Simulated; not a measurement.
# Angle-resolved view of monolayer BiTeBr

Aim: the bands that angle-resolved photoemission would see on monolayer BiTeBr, and the vacuum level. Spin–orbit coupling is left out of the bands unless a step names it.

Main program and level: unnamed code; DFT, LDA, plane-wave PAW, default files, scalar-relativistic.

### Step 1. Set-up

It takes space group P3m1 (No. 156, trigonal). The conventional cell has a = 4.310 Å, b = 4.310 Å, c = 6.808 Å, α = 90.00°, β = 90.00°, γ = 120.00°. Nearest to Bi lie 3 Te at 3.03 Å and 3 Br at 3.11 Å. Te has 3 Bi at 3.03 Å nearest. Br has 3 Bi at 3.11 Å nearest. Farther neighbours and most contacts between anions are not listed.

As a file:

```cif
data_structure
_symmetry_space_group_name_H-M 'P3m1'
_symmetry_Int_Tables_number 156
_cell_length_a 4.3096
_cell_length_b 4.3096
_cell_length_c 6.8078
_cell_angle_alpha 90.000
_cell_angle_beta 90.000
_cell_angle_gamma 120.000
_cell_volume 109.50
loop_
_atom_site_label
_atom_site_type_symbol
_atom_site_symmetry_multiplicity
_atom_site_Wyckoff_symbol
_atom_site_fract_x
_atom_site_fract_y
_atom_site_fract_z
_atom_site_occupancy
Bi1 Bi 1 a 0.00000 0.00000 0.00615 1
Te1 Te 1 b 0.33333 0.66667 0.26093 1
Br1 Br 1 c 0.66667 0.33333 0.73292 1
```

### Step 2. The crystal that the slab is cut from

The crystal itself, as given and without relaxation, is the reference for what the surface changes.

input.yaml reads:

```yaml
crystal:
  lattice:
    - [4.3096251506, 0.0, 0.0]
    - [-2.1548125753, 3.7322448612, 0.0]
    - [0.0, 0.0, 6.80777322]
  atoms:
    - { symbol: Bi, position: [0.0, 0.0, 0.00614795] }
    - { symbol: Te, position: [0.3333333333, 0.6666666667, 0.26093199] }
    - { symbol: Br, position: [0.6666666667, 0.3333333333, 0.73292006] }
kpoints:
  mp_grid: { grid: [6, 6, 4] }
scf:
  occupations: { method: fermi_dirac, width: 0.02 }
  n_extra_bands: 12
hamiltonian:
  xc: lda
  pseudopotentials: { kind: paw }
output:
  forces: true
  stress: true
  efg: { contact_densities: true }
  dos:
    projected: true
    de: 0.05
    e_range: [-30, 12]
    nscf_kmesh: { grid: [12, 12, 6] }
```

Started as:

```console
$ dft run input.yaml --threads 2 --pin off --max-ram 4096MiB --backend cpu --events-out ev --progress --plain --runs-dir out
```

Numbers of over 12 decimals in the logs are rounded to 6 here.

The program printed:

```text
scf.n_extra_bands = 12 over 19 filled bands (N_el = 38.0): the run solves 31 bands
Te, Bi: output.efg is read without spin–orbit coupling, which moves field gradients at and beside such atoms by some per cent and up to a factor of two; PAW files take it under magnetization.noncollinear and magnetization.spin_orbit
Engine: dft, x86_64-unknown-linux-gnu
Pseudopotentials: kind: paw
Pseudopotential: Bi, paw, valence charge 15, recommended cutoff 420 eV (normal), Bi.paw
Pseudopotential: Te, paw, valence charge 16, recommended cutoff 420 eV (normal), Te.paw
Pseudopotential: Br, paw, valence charge 7, recommended cutoff 420 eV (normal), Br.paw
Functional definition: SPW92
  exchange = slater_x
  correlation = pw_c
Crystal: 3 atoms, lattice volume = 109.500 Å³
Basis set: ecut = 420 eV, 2153 PW (Γ)
Bands: 31, of which v1, the nominal top of the filled ones, is band 19 counted from 1 (18 counted from 0)
Symmetry: 6 space group operations
Space group: P3m1 (ITA 156), of the structure as read, at distance tolerance 4.8e-5 Å
k-points: 24 of 144 (time reversal used)
Non-local potential: Bi, projectors of the file, l = 0: 2, l = 1: 2, l = 2: 2, l = 3: 2
Non-local potential: Te, projectors of the file, l = 0: 2, l = 1: 2, l = 2: 2, l = 3: 2
Non-local potential: Br, projectors of the file, l = 0: 2, l = 1: 2, l = 2: 2
PAW form: soft (Blöchl's): semilocal exchange-correlation on the pseudo side does not see the compensation charge
PAW frozen core: Bi, regenerated for the run's functional, and the local potential with it (the file was generated under x = pbe(κ = 0.804, μ = 0.219515), c = pbe(β = 0.066725))
PAW frozen core: Te, regenerated for the run's functional, and the local potential with it (the file was generated under x = pbe(κ = 0.804, μ = 0.219515), c = pbe(β = 0.066725))
PAW frozen core: Br, regenerated for the run's functional, and the local potential with it (the file was generated under x = pbe(κ = 0.804, μ = 0.219515), c = pbe(β = 0.066725))
PAW one-centre angular grid: Bi, 590 points (default); XC on 64 Gauss nodes
PAW one-centre angular grid: Te, 590 points (default); XC on 64 Gauss nodes
PAW one-centre angular grid: Br, 110 points (default); XC on 64 Gauss nodes
Initial density: superposition of atomic densities (neutral atoms: chi_scale 0, normalization atom), corrected by the library's trained network
Initial wavefunctions: pseudopotential atomic-orbital guess
Functional: x = slater, c = lda
SCF iter   1: F=—  HF=-21608.196077 eV  |F-HF|=—  |Δ(HF+E_count)|=         —  Δρ=3.82e-3  dr2=1.38e-2  ethr=1.77e-3  ⟨swp⟩=7.7  Hψ=4053  notcnv=0  defer=32
preconditioner: auto → Resta (q_TF=auto, 2.287 Å⁻¹)  ε∞=2.4  [insulator: Δε(μ)=1.127 eV  Ē_g=12.696 eV  σ=0.020 eV  W_gap=1.00  n_scr=22 (ndim 8)  ℏωp=15.1 eV  f_vac=0.073  D(μ)=0.00/eV (n_scr^D=0)  ε∞_Penn≈2.4]
SCF iter   2: F=—  HF=-21608.191930 eV  |F-HF|=—  |Δ(HF+E_count)|=   4.15e-3  Δρ=2.00e-3  dr2=3.05e-3  ethr=3.64e-5  ⟨swp⟩=3.1  Hψ=1358  notcnv=0  defer=143
SCF iter   3: F=—  HF=-21608.191470 eV  |F-HF|=—  |Δ(HF+E_count)|=   4.60e-4  Δρ=8.91e-4  dr2=6.86e-4  ethr=8.02e-6  ⟨swp⟩=2.4  Hψ=888  notcnv=0  defer=143
SCF iter   4: F=—  HF=-21608.191409 eV  |F-HF|=—  |Δ(HF+E_count)|=   6.11e-5  Δρ=1.31e-4  dr2=2.67e-5  ethr=1.81e-6  ⟨swp⟩=2.0  Hψ=995  notcnv=0  defer=143
SCF iter   5: F=—  HF=-21608.191403 eV  |F-HF|=—  |Δ(HF+E_count)|=   6.27e-6  Δρ=6.40e-5  dr2=6.99e-6  ethr=7.02e-8  ⟨swp⟩=2.0  Hψ=1057  notcnv=0  defer=143
SCF iter   6: F=—  HF=-21608.191401 eV  |F-HF|=—  |Δ(HF+E_count)|=   1.94e-6  Δρ=1.26e-5  dr2=2.61e-7  ethr=1.84e-8  ⟨swp⟩=2.0  Hψ=1057  notcnv=0  defer=143
SCF iter   7: F=-21608.191401 eV  HF=-21608.191401 eV  |F-HF|=3.73e-8  |Δ(HF+E_count)|=   9.82e-8  Δρ=5.23e-6  dr2=6.24e-8  ethr=2.63e-10  ⟨swp⟩=13.1  Hψ=4365  notcnv=0
SCF 1 converged in 7 iterations: F = -21608.191401 eV  dr2 = 6.24e-8
  greatest PAW one-centre occupation: 0.999 electrons in one spin orbital (limit 2), on the Te atom at site 1 (counted from 0), in its partial waves of l = 2
NSCF: frozen V_eff on 100 k-points
SCF converged after 7 iterations
Free energy (F): -21608.191401 eV
Harris-Foulkes:  -21608.191401 eV  (|F-HF|=3.73e-8)
Internal energy: -21608.191401 eV  (E = F + TS)
E sigma→0 (E₀):  -21608.191401 eV
Fermi energy:    5.849065 eV
--- Per-component energies (eV) ---
  E_band       = -472.943437
  E_kinetic    = 615.882920
  E_local      = -3812.119953  (includes V_loc(G=0)·N_el)
  E_nonlocal   = 332.208819
  E_hartree    = 1714.044272
  E_xc         = -534.962927
  E_vxc        = -353.446397  (∫ρ·V_xc dr)
  E_paw        = -17023.135606  (= ΣΔE_a)
  E_vpaw       = -683.549713  (= ΣTr[D̂ρ^β])
  E_aug_tail   = -0.000726  (compensation charges beyond the density's cutoff)
  E_ewald      = -2900.988489
  E_core_change = 0.880288  (= ΣΔE_core)
  E_smearing   = -0.000000  (= −TS)
  E_closure    = 0.000000  (closes the sum)
  Σ components = -21608.191401   (vs F -21608.191401, Δ=0.00e0)
--- Forces (eV/Å), atoms counted from 1 ---
  atom   1  Bi     0.00000000    -0.00000000     0.01260640
  atom   2  Te    -0.00000000    -0.00000000    -0.18338202
  atom   3  Br     0.00000000     0.00000000     0.17069724
  max |Σ_I F_I| component: 7.84e-5 eV/Å
--- Stress (GPa, compression-positive) ---
       -2.214082      -0.000000       0.000000
        0.000000      -2.214082      -0.000000
        0.000000      -0.000000      -2.321185
  P = ⅓ Tr σ = -2.2498 GPa (-22.498 kbar)
--- PAW observables at the nuclei: V_zz in 10²¹ V/m², potentials from the cell's mean, atoms counted from 1 ---
  atom   1  Bi V_zz =    +2.295360   η = 0.0000   by run symmetry: allowed
            electrostatic potential = -17825.548268 V   contact ρ = 17837825.687421 e/Å³
  atom   2  Te V_zz =    -4.956943   η = 0.0000   by run symmetry: allowed
            electrostatic potential = -8645.465718 V   contact ρ = 1462979.702730 e/Å³
  atom   3  Br V_zz =    +3.994668   η = 0.0000   by run symmetry: allowed
            electrostatic potential = -4908.779683 V   contact ρ = 291871.231649 e/Å³
--- Band table (eV; the first three rows and the last of 24) ---
  k-point 0: bands = [... 15 lower, 3.5724, 4.5556, 4.7653, 4.7653, 6.8448, 7.6921, 7.6921, 11.4356, ... 8 higher]
  k-point 1: bands = [... 15 lower, 3.5617, 4.8096, 4.8096, 4.9267, 6.6581, 7.6016, 7.6016, 11.5722, ... 8 higher]
  k-point 2: bands = [... 15 lower, 3.5514, 4.8551, 4.8551, 5.2722, 6.4229, 7.5119, 7.5119, 11.4653, ... 8 higher]
  k-point 23: bands = [... 15 lower, 1.9024, 4.1201, 4.5203, 4.8407, 7.5161, 8.3677, 8.7730, 12.3429, ... 8 higher]
```

Elapsed: 20 s, on 2 threads of Intel Xeon Platinum 8259CL at 2.50GHz (Skylake/Cascade Lake), shared host; peak memory 0.55 GiB; 35 s of CPU time.

Numbers from this step:

| Quantity | Value |
| --- | --- |
| free energy | -21608.1914 eV |
| Fermi energy | 5.849 eV |
| symmetry operations | 6 |
| pressure | -2.250 GPa |
| gap on the k-mesh | 1.151 eV |
| zero of energy | valence-band maximum |
| share of occupied states in no projected shell | 0.0036 of the occupied states in the window |

Simulated valence spectra by photon energy, shown to 13 eV, since a deeper line would dwarf them at some energies; the 100 % can be that line's tail at the edge; this run's widths, added to any smearing of the DOS itself: Gaussian 0.2 eV, Lorentzian 0.2 eV plus 0.03 an eV of depth. Table of intensity by binding energy, zero at the valence-band maximum; values in % of the maximum within 13 eV:

```
binding energy (eV)  21.2 eV  150 eV  1486.7 eV  5414.7 eV  8047.8 eV
               -1.0     1.99    2.39       2.40       2.58       2.63
               -0.5     3.76    4.21       4.26       4.57       4.69
                0.0     16.9    17.8       18.5       20.7       21.6
                0.5     70.3    71.7       73.9       79.8       82.5
                1.0     99.0    99.1       99.1       98.9       98.6
                1.5     75.8    76.1       74.0       71.5       70.7
                2.0     65.6    64.6       58.5       53.1       52.2
                2.5     89.3    86.3       78.1       75.0       75.7
                3.0     77.4    74.4       68.8       70.2       72.5
                3.5     52.3    49.9       47.8       52.8       55.8
                4.0     26.3    25.5       24.7       28.2       30.1
                4.5     5.38    6.05       5.80       6.58       6.98
                5.0     2.47    3.44       3.29       3.83       4.09
                5.5     1.52    2.71       2.57       3.13       3.39
                6.0     1.05    2.50       2.34       3.01       3.33
                6.5    0.777    2.60       2.39       3.25       3.68
                7.0    0.602    3.05       2.73       3.96       4.62
                7.5        -    4.31       3.71       5.80       7.00
                8.0        -    9.61       7.85       13.4       16.8
                8.5        -    27.5       21.9       39.2       50.1
                9.0        -    36.0       28.4       51.3       65.8
                9.5        -    40.1       31.3       56.2       71.9
               10.0        -    19.7       15.8       28.0       35.6
               10.5        -    25.0       21.5       39.6       51.0
               11.0        -    37.6       31.6       58.1       74.8
               11.5        -    32.4       26.2       47.1       60.0
               12.0        -    18.4       14.6       24.9       31.1
               12.5        -    11.7       8.80       13.6       16.2
```

The spectra weight each projected shell by its atomic cross section (Dirac–Hartree–Slater) and angular factor, for unpolarised light with the analyser at 90° from the beam. Broadening, on top of any smearing of the DOS itself: a Gaussian of 0.2 eV and a Lorentzian of 0.2 eV plus 0.03 times the binding energy (full widths), Fermi edge at 300 K. Curves are cut 10 eV under the photon energy, above any shell that the free atom's threshold puts out of reach, or at the lower edge of the window: 7.5 eV at 21.2 eV, 23.9 eV at 150 eV, 23.9 eV at 1486.7 eV, 23.9 eV at 5414.7 eV and 23.9 eV at 8047.8 eV. Dipole terms alone, which is rough above 3 keV; no background, satellites or final-state effects.

Share of each shell in the spectrum's area (%), by photon energy:

```
shell  21.2 eV  150 eV  1486.7 eV  5414.7 eV  8047.8 eV
Bi 6s      0.3     2.1        2.2        4.3        6.0
Bi 6p     12.4     1.5        1.8        3.3        4.2
Bi 5d      0.0    64.7       73.4       70.5       65.6
Te 5s      0.0     5.4        3.3        4.9        6.4
Te 5p     22.3     4.4        5.2        5.3        5.5
Br 4s      0.0     9.6        5.1        6.5        7.8
Br 4p     65.1    12.2        9.1        5.3        4.6
```

Cross sections used, in Mb an electron:

```
shell  21.2 eV  150 eV  1486.7 eV  5414.7 eV  8047.8 eV
Bi 6s     0.44   0.011     5.5e-4     6.3e-5     3.0e-5
Bi 6p      1.4  0.0081     3.6e-4     3.9e-5     1.7e-5
Bi 5d        -   0.062     0.0041     2.3e-4     7.5e-5
Te 5s    0.034   0.027     8.4e-4     7.4e-5     3.3e-5
Te 5p      1.4   0.013     6.2e-4     3.9e-5     1.4e-5
Br 4s        -   0.046     0.0013     9.5e-5     3.9e-5
Br 4p      3.2   0.026     8.7e-4     3.2e-5     9.9e-6
```

(Part 1 of 4 ends here.)

[Logs are printed without paths, hosts, clocks, repeated set-up lines and the standing remarks that a program may print on its own settings, such as how far it seeks lower states.]

[Hosts, paths, dates, database ids (printed as entryN), source tags and the programs' standing remarks are cut or masked in the printed files.]

[Maps of the electrostatic potential energy from the program leave out the sawtooth potential of an applied field or a dipole correction, so their vacuum need not be flat; work functions include it.]
